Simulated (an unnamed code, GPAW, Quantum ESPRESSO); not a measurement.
# The (001) face of SrAlSi (slab Sr3Al4Si4): surface electronic structure, part 7 of 7

Wanted: the bands by layer, the work function or ionisation potential, and valence spectra of the (001) face of SrAlSi (slab Sr3Al4Si4).

unnamed code, Quantum ESPRESSO 7.5 and GPAW 26.7.0; DFT, LDA, plane-wave PAW, default files, scalar-relativistic (the session's first sound run).

So far, work function, upper face (eV): step 3 (relaxing the atoms, LDA) 4.77; step 4 (bands by layer, LDA) 4.77; step 6 (Quantum ESPRESSO: planar potential) 4.78.

## (9) The same cell in GPAW

This step: DFT, LDA, PAW datasets of GPAW, plane waves, scalar-relativistic (GPAW 26.7.0).

GPAW, with its own PAW datasets and plane waves, is a further check on the main run's cell.

Contents of run.py:

```python
import json
import numpy as np
from ase import Atoms
from ase.parallel import paropen
from gpaw import GPAW, PW, FermiDirac, Mixer, MixerDif, setup_paths

atoms = Atoms(['Al', 'Si', 'Sr', 'Al', 'Si', 'Sr', 'Al', 'Si', 'Sr', 'Al', 'Si'],
              cell=[[4.24978, 0.0, 0.0], [-2.12489, 3.680418, 0.0], [0.0, 0.0, 28.338488]],
              scaled_positions=[[0.333333, 0.666667, 0.752748], [0.666667, 0.333333, 0.742465], [0.0, 0.0, 0.66828], [0.333333, 0.666667, 0.584329], [0.666667, 0.333333, 0.584329], [0.0, 0.0, 0.5], [0.333333, 0.666667, 0.415671], [0.666667, 0.333333, 0.415671], [0.0, 0.0, 0.33172], [0.333333, 0.666667, 0.247252], [0.666667, 0.333333, 0.257535]],
              pbc=(True, True, True))
params = dict(mode=PW(420),
              xc='LDA',
              kpts={'size': (12, 12, 1), 'gamma': True},
              occupations=FermiDirac(0.05),
              nbands=-15,
              maxiter=200,
              txt='gs.txt',
              mixer=Mixer(0.05, 8, 80))
atoms.calc = calc = GPAW(**params)
atoms.get_potential_energy()
ef = calc.get_fermi_level()
nk, ns = len(calc.get_ibz_k_points()), calc.get_number_of_spins()
out = dict(free=atoms.get_potential_energy(force_consistent=True), ef=ef, nel=calc.get_number_of_electrons(), cell=atoms.cell[:], frac=atoms.get_scaled_positions(wrap=False),
           eig=[[calc.get_eigenvalues(k, s) for k in range(nk)] for s in range(ns)], forces=atoms.get_forces(apply_constraint=False))
out['v'] = calc.get_electrostatic_potential().mean(axis=(0, 1))
out['site_potential'] = calc.get_atomic_electrostatic_potentials()
dos = calc.dos(shift_fermi_level=False)
e = ef + np.arange(-30, 12, 0.05)
out['e'], out['dos'] = e - ef, dos.raw_dos(e, width=0.15)
kpts = [[0.333333, 0.333333, 0.0], [0.3125, 0.3125, 0.0], [0.291667, 0.291667, 0.0], [0.270833, 0.270833, 0.0], ..., [0.354167, 0.291667, 0.0]]  # list cut here
bands = calc.fixed_density(kpts=kpts, symmetry='off', txt='bands.txt', convergence={'bands': -3})
out['band_e'] = [[bands.get_eigenvalues(k, s) for k in range(len(kpts))] for s in range(ns)]
bands.write('bands.gpw', mode='all')
with paropen('out.json', 'w') as f:
    json.dump(out, f, default=lambda a: a.tolist())
```

Command:

```console
> OMP_NUM_THREADS=1 mpirun -n 4 gpaw python run.py > run.log
```

Numbers of over 12 decimals in the logs are rounded to 6 here.

Output:

```text
__  _  _
 | _ |_)|_||  |
 |__||  | ||/\| - 26.7.0

units:  Angstrom and eV
cores:  4
OpenMP: True

Versions:

Paths:

Git-hashes:

OMP_NUM_THREADS: 1

Environment variables:
  GPAW_CPUPY:          False
  GPAW_DEBUG:          False
  GPAW_MPI_BACKEND:    cgpaw
  GPAW_MPI_OPTIONS:    None
  GPAW_NO_C_EXTENSION: False
  GPAW_NO_GPU_MPI:     False
  GPAW_TRACE:          False
  GPAW_USE_GPUS:       False

Input parameters:
  mode=PW(ecut=420.0),
  kpts=MonkhorstPack(size=(12, 12, 1), gamma=True),
  maxiter=200,
  mixer=Pulay(name='pulay', nmaxold=8, beta=0.05, weight=80, sigma=0.015, g_ss=None),
  nbands=-15,
  occupations=Occupations(name='fermi-dirac', width=0.05, fixmagmom=False),
  xc=XC(name='LDA')

Diagonalizing LCAO Hamiltonian
Converting LCAO to pw mode

         Al
             Si

       Sr

         Al
             Si

       Sr

         Al  Si

       Sr

         Al  Si

Atoms  # Å, Bohr magnetons
|    | symbol |         x |        y |         z |    initial magnetic moments |
|----|--------|-----------|----------|-----------|-----------------------------|
|  0 |     Al | -0.000002 | 2.453613 | 21.331740 | ( 0.0000,  0.0000,  0.0000) |
|  1 |     Si |  2.124892 | 1.226805 | 21.040335 | ( 0.0000,  0.0000,  0.0000) |
|  2 |     Sr |  0.000000 | 0.000000 | 18.938045 | ( 0.0000,  0.0000,  0.0000) |
|  3 |     Al | -0.000002 | 2.453613 | 16.559000 | ( 0.0000,  0.0000,  0.0000) |
|  4 |     Si |  2.124892 | 1.226805 | 16.559000 | ( 0.0000,  0.0000,  0.0000) |
|  5 |     Sr |  0.000000 | 0.000000 | 14.169244 | ( 0.0000,  0.0000,  0.0000) |
|  6 |     Al | -0.000002 | 2.453613 | 11.779488 | ( 0.0000,  0.0000,  0.0000) |
|  7 |     Si |  2.124892 | 1.226805 | 11.779488 | ( 0.0000,  0.0000,  0.0000) |
|  8 |     Sr |  0.000000 | 0.000000 |  9.400443 | ( 0.0000,  0.0000,  0.0000) |
|  9 |     Al | -0.000002 | 2.453613 |  7.006748 | ( 0.0000,  0.0000,  0.0000) |
| 10 |     Si |  2.124892 | 1.226805 |  7.298153 | ( 0.0000,  0.0000,  0.0000) |

Unit cell  # Å
| periodic |         x |        y |         z |   lengths |     angles |
|----------|-----------|----------|-----------|-----------|------------|
|      yes |  4.249780 | 0.000000 |  0.000000 |  4.249780 |  90.000000 |
|      yes | -2.124890 | 3.680418 |  0.000000 |  4.249780 |  90.000000 |
|      yes |  0.000000 | 0.000000 | 28.338488 | 28.338488 | 119.999996 |

Number of symmetries: 2
Symmetry operations  # r_c * U_cc + t_c -> r_c
|   | kind |            matrix            |
|---|------|------------------------------|
| 0 |  E   |  1, 0, 0,  0, 1, 0,  0, 0, 1 |
| 1 |  σ   |  1, 0, 0,  0, 1, 0,  0, 0,-1 |

BZ-sampling:
  Number of BZ points: 144
  Number of IBZ points: 74

  Monkhorst-Pack size: [12, 12, 1]
  Monkhorst-Pack shift: [0.041667, 0.041667, 0.0]

K-points  # in reciprocal-cell coordinates
|     |                                coordinates |     weight |
|-----|--------------------------------------------|------------|
|   0 | ( -0.00000000,  -0.00000000,   0.00000000) | 0.00694444 |
|   1 | ( -0.00000000,   0.08333333,   0.00000000) | 0.01388889 |
|   2 | ( -0.00000000,   0.16666667,   0.00000000) | 0.01388889 |
|   3 | ( -0.00000000,   0.25000000,   0.00000000) | 0.01388889 |
|   4 | ( -0.00000000,   0.33333333,   0.00000000) | 0.01388889 |
|   5 | ( -0.00000000,   0.41666667,   0.00000000) | 0.01388889 |
|   6 | ( -0.00000000,   0.50000000,   0.00000000) | 0.00694444 |
|   7 | (  0.08333333,  -0.41666667,   0.00000000) | 0.01388889 |
|   8 | (  0.08333333,  -0.33333333,   0.00000000) | 0.01388889 |
|   9 | (  0.08333333,  -0.25000000,   0.00000000) | 0.01388889 |
| ... |                                            |            |
|  73 | (  0.50000000,   0.50000000,   0.00000000) | 0.00694444 |

Plane wave coefficients: 8751
Cutoff: 420.0 eV

Spin-components: 1 (collinear spins)
Bands:           44
Projectors:      55
Spin-degeneracy: 2
Datatype:        complex128

  Storage: CPU
  Wave functions: 449_744_768 bytes (112_436_192 per core)
  Projectors: 357_751_520 bytes (89_437_880 per core)

Parallelization:
  kpt:    4
  domain: 1
  band:   1

Density:
  Valence electrons: 58.0
  Components: 1
  Grid points: [ 21  21 135]
  Charge: 0.0  # |e|

Potential:
  Grid points: [ 21  21 135]

species:
  Al:
    name:    Aluminium
    Z:       13.0
    valence: 3
    core:    10
    charge:  0.0  # [|e|]
    file:    Al.LDA.gz
    compensation charges:
      type: gauss
      rc: 0.34  # [Å]
      lmax: 2
    cutoffs:
      filter: 1.91  # [Å]
      core: 2.36  # [Å]
    projectors
    | kind |    occ | energy [eV] | rcut [Å] |
    |------|--------|-------------|----------|
    |   3s |  2.000 |      -7.830 |    1.085 |
    |   3p |  1.000 |      -2.783 |    1.085 |
    |    s |        |      19.382 |    1.085 |
    |    p |        |      24.428 |    1.085 |
    |    d |        |       0.000 |    1.085 |

    Using partial waves for Al as LCAO basis

  Si:
    name:    Silicon
    Z:       14.0
    valence: 4
    core:    10
    charge:  0.0  # [|e|]
    file:    Si.LDA.gz
    compensation charges:
      type: gauss
      rc: 0.33  # [Å]
      lmax: 2
    cutoffs:
      filter: 1.86  # [Å]
      core: 2.06  # [Å]
    projectors
    | kind |    occ | energy [eV] | rcut [Å] |
    |------|--------|-------------|----------|
    |   3s |  2.000 |     -10.878 |    1.058 |
    |   3p |  2.000 |      -4.162 |    1.058 |
    |    s |        |      16.334 |    1.058 |
    |    p |        |      23.049 |    1.058 |
    |    d |        |       0.000 |    1.058 |

    Using partial waves for Si as LCAO basis

  Sr:
    name:    Strontium
    Z:       38.0
    valence: 10
    core:    28
    charge:  0.0  # [|e|]
    file:    Sr.LDA.gz
    compensation charges:
      type: gauss
      rc: 0.40  # [Å]
      lmax: 2
    cutoffs:
      filter: 2.39  # [Å]
      core: 1.85  # [Å]
    projectors
    | kind |    occ | energy [eV] | rcut [Å] |
    |------|--------|-------------|----------|
    |   4s |  2.000 |     -40.901 |    1.291 |
    |   5s |  2.000 |      -3.641 |    1.291 |
    |   4p |  6.000 |     -22.864 |    1.291 |
    |    p |        |       4.348 |    1.291 |
    |    d |        |       0.000 |    1.254 |

    Using partial waves for Sr as LCAO basis

Reference energy: -316938.743152  # eV

eigensolver:
  PPCG
  Converge bands: occupied
  niter=2

density mixing:
  Pulay-Mixer
  Linear mixing parameters: 0.05
  Old densities: 8
  Fourier metric: weight=80, sigma=0.015

occupation numbers:
  Fermi-Dirac:
    width: 0.0500  # eV

poisson solver:
  ecut: 3360.0  # eV

xc functional:
  name: None

convergence criteria:
- Maximum [total energy] change in last 3 cyles: 0.0005 eV / valence electron
- Maximum integral of absolute [dens]ity change: 0.0001 electrons / valence electron
- Maximum integral of absolute [eigenst]ate change: 4e-08 eV^2 / valence electron
maximum number of iterations: 200

SCF iterations
|iter     |      energy | eigst |  dens |
|---------|-------------|-------|-------|
|iter:   1|  -49.347652 | -0.08 |       |
|iter:   2|  -49.490076 | -1.49 | -0.99 |
|iter:   3|  -48.853656 | -2.13 | -1.04 |
|iter:   4|  -48.620349 | -2.42 | -1.19 |
|iter:   5|  -48.556110 | -2.73 | -1.34 |
|iter:   6|  -48.546790 | -3.03 | -1.46 |
|iter:   7|  -48.553962c| -3.69 | -1.65 |
|iter:   8|  -48.544746c| -3.08 | -1.83 |
|iter:   9|  -48.541573c| -4.49 | -2.34 |
|iter:  10|  -48.538990c| -4.40 | -2.45 |
|iter:  11|  -48.539117c| -5.33 | -2.97 |
|iter:  12|  -48.539014c| -6.09 | -3.11 |
|iter:  13|  -48.538911c| -5.75 | -3.33 |
|iter:  14|  -48.538936c| -6.81 | -3.54 |
|iter:  15|  -48.538951c| -6.98 | -3.58 |
|iter:  16|  -48.538956c| -7.53c| -4.14c|

Converged in 16 steps
Energy contributions relative to reference atoms: (reference = -316938.743152)

Energy contributions:
  Kinetic:          47.398444
  Coulomb:         -32.139772
  Zero:             -0.774699
  External:          0.000000
  Xc:              -63.007816
  Entropy:          -0.030226
  Spinorbit:         0.000000
  ----------------------------
  Free energy:     -48.554069
  Extrapolated:    -48.538956

dipole moment: (-26.453553, -42.354115, -0.000099)  # |e|*Ang

Fermi level: 1.237
Eigenvalues  # (at kpt = [-0.000, -0.000, 0.000])
| band index |      eig [eV] | occ [0-2] |
|------------|---------------|-----------|
|          0 |       -34.022 |     2.000 |
|        ... |               |           |
|         20 |        -0.008 |     2.000 |
|         21 |        -0.008 |     2.000 |
|         22 |         0.149 |     2.000 |
|         23 |         0.149 |     2.000 |
|         24 |         0.790 |     2.000 |
|         25 |         0.790 |     2.000 |
|         26 |         0.800 |     2.000 |
|         27 |         0.800 |     2.000 |
|         28 |         1.629 |     0.001 |
|         29 |         2.220 |     0.000 |
|         30 |         2.285 |     0.000 |
|         31 |         2.649 |     0.000 |
|         32 |         2.649 |     0.000 |
|         33 |         2.800 |     0.000 |
|         34 |         2.950 |     0.000 |
|         35 |         3.052 |     0.000 |
|        ... |               |           |
|         43 |         5.289 |     0.000 |

No gap
No difference between direct/indirect transitions

Forces  # eV/Ang
|        x |        y |        z |
|----------|----------|----------|
|  0.00003 | -0.00002 |  0.02085 |  # Al   0
| -0.00004 |  0.00002 |  0.00975 |  # Si   1
|  0.00000 | -0.00000 | -0.00119 |  # Sr   2
|  0.00004 | -0.00002 | -0.11164 |  # Al   3
| -0.00004 |  0.00002 | -0.14159 |  # Si   4
| -0.00000 |  0.00000 |  0.00000 |  # Sr   5
|  0.00004 | -0.00002 |  0.11164 |  # Al   6
| -0.00004 |  0.00002 |  0.14159 |  # Si   7
|  0.00000 | -0.00000 |  0.00119 |  # Sr   8
|  0.00003 | -0.00002 | -0.02085 |  # Al   9
| -0.00004 |  0.00002 | -0.00975 |  # Si  10

  Forces:   0.882  #

Max RSS: 581.898  # MiB
```

This step gave:

```yaml
free_energy: -48.55 eV
fermi_energy: 1.237 eV
work_function_upper_face: 4.767 eV
work_function_lower_face: 4.767 eV
dos_at_the_fermi_level: 3.753 states/eV/cell
```

A(k,E), total over k along the path and E. Zero: Fermi level.

Ten even steps from '0' (0.03 eV⁻¹) to '9' (6.95 eV⁻¹), each cell a mean:
```
444445777786667776432100013444
112234567887678864443211133321
001244456789998655554433443100
122323344445664333233444443211
332112332223332333322233322333
222222111112221112343222332222
565421000124653111124555544555
333332223456666443224555544333
332212455588888755665555433333
122334446765346765444566653211
011354455542223453455544333110
233335555411111355321111232332
222332454212222235410000013222
233213332221111223330000001332
221133310000110001233100000122
112333100000000000133321111111
433331000000000000003333333334
333200000000000000001233333333
211000000000000000000012222222
211000000000000000000000011112
333200000000000000000123333333
333232000000000000012332222333
```
Columns: k along the path (Å⁻¹) from 0 to 2.33; rows upwards: E (eV) from -7.7 to 2.76.

Peaks of A(k,E) at the labelled points: for each region the eleven nearest the zero at most, each over 6 % of that point's highest, and the highest may be left out; weight and spread sum the levels within three half widths or 0.3 eV, so near peaks share levels. Peaks of the spectral function, the first 40 of 80 rows:

| point | weight on | E (eV) | A (1/eV) | weight near the peak | rms spread of levels (eV) |
| --- | --- | --- | --- | --- | --- |
| K | total | -6.9 | 3.584 | 2 | 0 |
| K | total | -5.76 | 3.599 | 2 | 0.024 |
| K | total | -5.08 | 3.644 | 2 | 0 |
| K | total | -4.04 | 2.351 | 2 | 0.172 |
| K | total | -3.76 | 2.379 | 2 | 0.172 |
| K | total | -2.94 | 3.464 | 2 | 0.019 |
| K | total | -1.24 | 2.776 | 3 | 0.322 |
| K | total | -0.26 | 4.964 | 4 | 0.192 |
| K | total | 0.76 | 3.404 | 2 | 0.042 |
| K | total | 2.5 | 3.664 | 3 | 0.261 |
| K | top | -6.88 | 1.623 | 1 | 0 |
| K | top | -5.08 | 1.64 | 0.998 | 0 |
| K | top | -3.7 | 0.275 | 0.11 | 0.164 |
| K | top | -2.94 | 1.51 | 0.925 | 0.019 |
| K | top | -1.22 | 0.457 | 0.39 | 0.311 |
| K | top | -0.24 | 1.78 | 1.224 | 0.143 |
| K | top | 0.76 | 1.503 | 0.918 | 0.042 |
| K | top | 2.52 | 0.71 | 0.563 | 0.261 |
| K | middle | -5.76 | 3.043 | 1.888 | 0.024 |
| K | middle | -4.04 | 1.913 | 1.779 | 0.171 |
| K | middle | -3.76 | 1.841 | 1.779 | 0.171 |
| K | middle | -2.94 | 0.445 | 0.151 | 0.018 |
| K | middle | -1.4 | 1.865 | 1.468 | 0.128 |
| K | middle | -1.26 | 1.869 | 2.22 | 0.326 |
| K | middle | -0.68 | 1.765 | 2.248 | 0.362 |
| K | middle | -0.36 | 1.651 | 1.551 | 0.187 |
| K | middle | 0.76 | 0.399 | 0.163 | 0.042 |
| K | middle | 2.5 | 2.247 | 1.873 | 0.26 |
| Γ | total | -3.86 | 1.811 | 1 | 0 |
| Γ | total | -3.1 | 1.922 | 1 | 0 |
| Γ | total | -2.08 | 2.269 | 1 | 0 |
| Γ | total | -1.18 | 6.648 | 5 | 0.143 |
| Γ | total | -0.44 | 7.185 | 4 | 0.005 |
| Γ | total | 0.4 | 2.702 | 2 | 0.296 |
| Γ | total | 1.04 | 4.786 | 5 | 0.227 |
| Γ | total | 1.78 | 7.579 | 7 | 0.191 |
| Γ | total | 2.64 | 5.356 | 3 | 0.016 |
| Γ | top | -3.84 | 0.314 | 0.157 | 0 |
| Γ | top | -3.1 | 0.59 | 0.323 | 0 |
| Γ | top | -2.1 | 0.763 | 0.392 | 0 |

The planar mean, electrostatic potential oscillates, so the rows of the table below give means over windows of 2.31 Å about each position, cut where the curve ends. Its maxima inside the range that stand out by 2 % of the span (Å: eV): 8.3: -0.409, 10.6: 0.0460, 13.0: 0.114, 15.3: 0.114, 17.7: 0.0460, 20.0: -0.409. Its minima: 7.1: -13.3, 9.4: -11.6, 11.8: -14.9, 14.2: -11.8, 16.6: -14.9, 18.9: -11.6, 21.2: -13.3.

From the Fermi level. Table of planar mean, electrostatic potential by z; means over each step:

| z (Å) | planar mean, electrostatic potential (eV) |
| --- | --- |
| 1.16 | 4.77 |
| 3.46 | 4.75 |
| 5.77 | 1.06 |
| 8.08 | -6.02 |
| 10.39 | -5.06 |
| 12.70 | -5.66 |
| 15.01 | -4.98 |
| 17.32 | -5.94 |
| 19.63 | -5.47 |
| 21.94 | -3.38 |
| 24.25 | 4.70 |
| 26.56 | 4.77 |

The DOS has structure finer than the step of the table below, so its rows give means over 0.5 eV, whole bins alone (the curve runs from -18.9 to 2.35 eV). Peaks (eV: height): -17.25: 45.7, -7.95: 6.01, -1.55: 8.98, 1.75: 10.5.

Table of DOS by E, zero at the Fermi level; means over each step:

E (eV), DOS (states/eV/cell) and a bar:
```
    -18.5        0.0 
    -18.0        0.0 
    -17.5       17.2 ###########################
    -17.0       18.8 ##############################
    -16.5        0.0 
    -16.0        0.0 
    -15.5        0.0 
    -15.0        0.0 
    -14.5        0.0 
    -14.0        0.0 
    -13.5        0.0 
    -13.0        0.0 
    -12.5        0.0 
    -12.0        0.0 
    -11.5        0.0 
    -11.0        0.0 
    -10.5        0.0 
    -10.0        0.0 
     -9.5        0.7 #
     -9.0        1.7 ###
     -8.5        3.5 ######
     -8.0        4.9 ########
     -7.5        3.3 #####
     -7.0        2.0 ###
     -6.5        0.0 
     -6.0        0.8 #
     -5.5        2.6 ####
     -5.0        3.7 ######
     -4.5        2.4 ####
     -4.0        2.2 ###
     -3.5        3.3 #####
     -3.0        3.9 ######
     -2.5        6.2 ##########
     -2.0        6.6 ###########
     -1.5        7.6 ############
     -1.0        5.8 #########
     -0.5        4.9 ########
      0.0        3.7 ######
      0.5        3.6 ######
      1.0        4.4 #######
      1.5        6.5 ##########
      2.0        7.2 ###########
```

Levels are drawn here with a half width of 0.2 eV, so heights of A(k,E) don't compare between steps with other widths.

## (10) Cross-check between programs

Each program ran the same cell and functional with its own potentials and basis. Levels are from each run's zero of energy.

| quantity | unnamed code | QE | GPAW |
| --- | --- | --- | --- |
| work function, upper face (eV) | 4.77 | 4.78 | 4.77 |
| level at K (eV) | -0.68 | -0.69 | -0.69 |
| level at K (eV) | -0.34 | -0.35 | -0.35 |
| level at K (eV) | -0.24 | -0.24 | -0.24 |
| level at K (eV) | -0.20 | -0.19 | -0.20 |
| level at Γ (eV) | -0.44 | -0.44 | -0.45 |
| level at Γ (eV) | -0.43 | -0.43 | -0.44 |
| level at Γ (eV) | 0.39 | 0.40 | 0.39 |
| level at Γ (eV) | 0.98 | 0.97 | 0.98 |
| level at M (eV) | -0.61 | -0.61 | -0.61 |
| level at M (eV) | -0.33 | -0.33 | -0.33 |
| level at M (eV) | -0.19 | -0.19 | -0.19 |
| level at M (eV) | 0.43 | 0.43 | 0.42 |

## (11) Results

```json
{
 "work function": "4.77 eV",
 "states held at the top": "-0.43 eV at Γ (47 % on each face); -0.44 eV at Γ (48 % on each face); -1.51 eV at M (48 % on each face); -1.51 eV at M (49 % on each face)"
}
```

**Reading.** The Fermi level of the (001) face of SrAlSi (slab Sr3Al4Si4) lies 4.77 eV below the vacuum. 5 levels of weight over 0.3 between −3.0 and 2.8 eV at the labelled points keep to the outer layers (over 36 % in the top region, under 6 % in the middle), as surface states do (in so thin a slab a quantum-well level with a node in the middle can look the same); of these the nearest to the zero is at -0.43 eV (Γ). At 21.2 eV the valence spectrum has its highest listed peaks within 10.8 eV at 0.3 eV (Sr 4d*), 1.6 eV (mixed, Sr 4d* leading), 4.8 eV (mixed, Si 3p leading) and 8.0 eV (mixed, Si 3s leading). At 1486.7 eV the valence spectrum has its highest listed peaks within 13 eV at 1.6 eV (Si 3p), 2.5 eV (mixed, Si 3p leading), 3.5 eV (mixed, Si 3p leading), 4.9 eV (Al 3s) and 8.0 eV (Si 3s), and the deeper Sr 4p line at 17.2 eV is higher still (without the spin–orbit splitting that a measurement shows). The shell named is the one with most of the intensity, cross sections included, not always the one with most states there. The plane-wave programs agree on the work function, upper face to 0.02 eV. Over the 12 levels in this table, those of QE differ from the unnamed code's by 0.005 eV on average and 0.015 eV at most, matching each to the nearest level within 0.3 eV. Over the 12 levels in this table, those of GPAW differ from the unnamed code's by 0.003 eV on average and 0.008 eV at most, matching each to the nearest level within 0.3 eV. The structure comes from a computed Materials Project entry, not from a measurement. Small or evenly spaced maxima in the DOS and spectra can be ripples of the k-mesh or the slab's few quantum-well levels.

[Logs are printed without paths, hosts, clocks, repeated set-up lines and the standing remarks that a program may print on its own settings, such as how far it seeks lower states.]

[Hosts, paths, dates, database ids (printed as entryN), source tags and the programs' standing remarks are cut or masked in the printed files.]

[Maps of the electrostatic potential energy from the unnamed code leave out the sawtooth potential of an applied field or a dipole correction, so their vacuum need not be flat; work functions include it.]
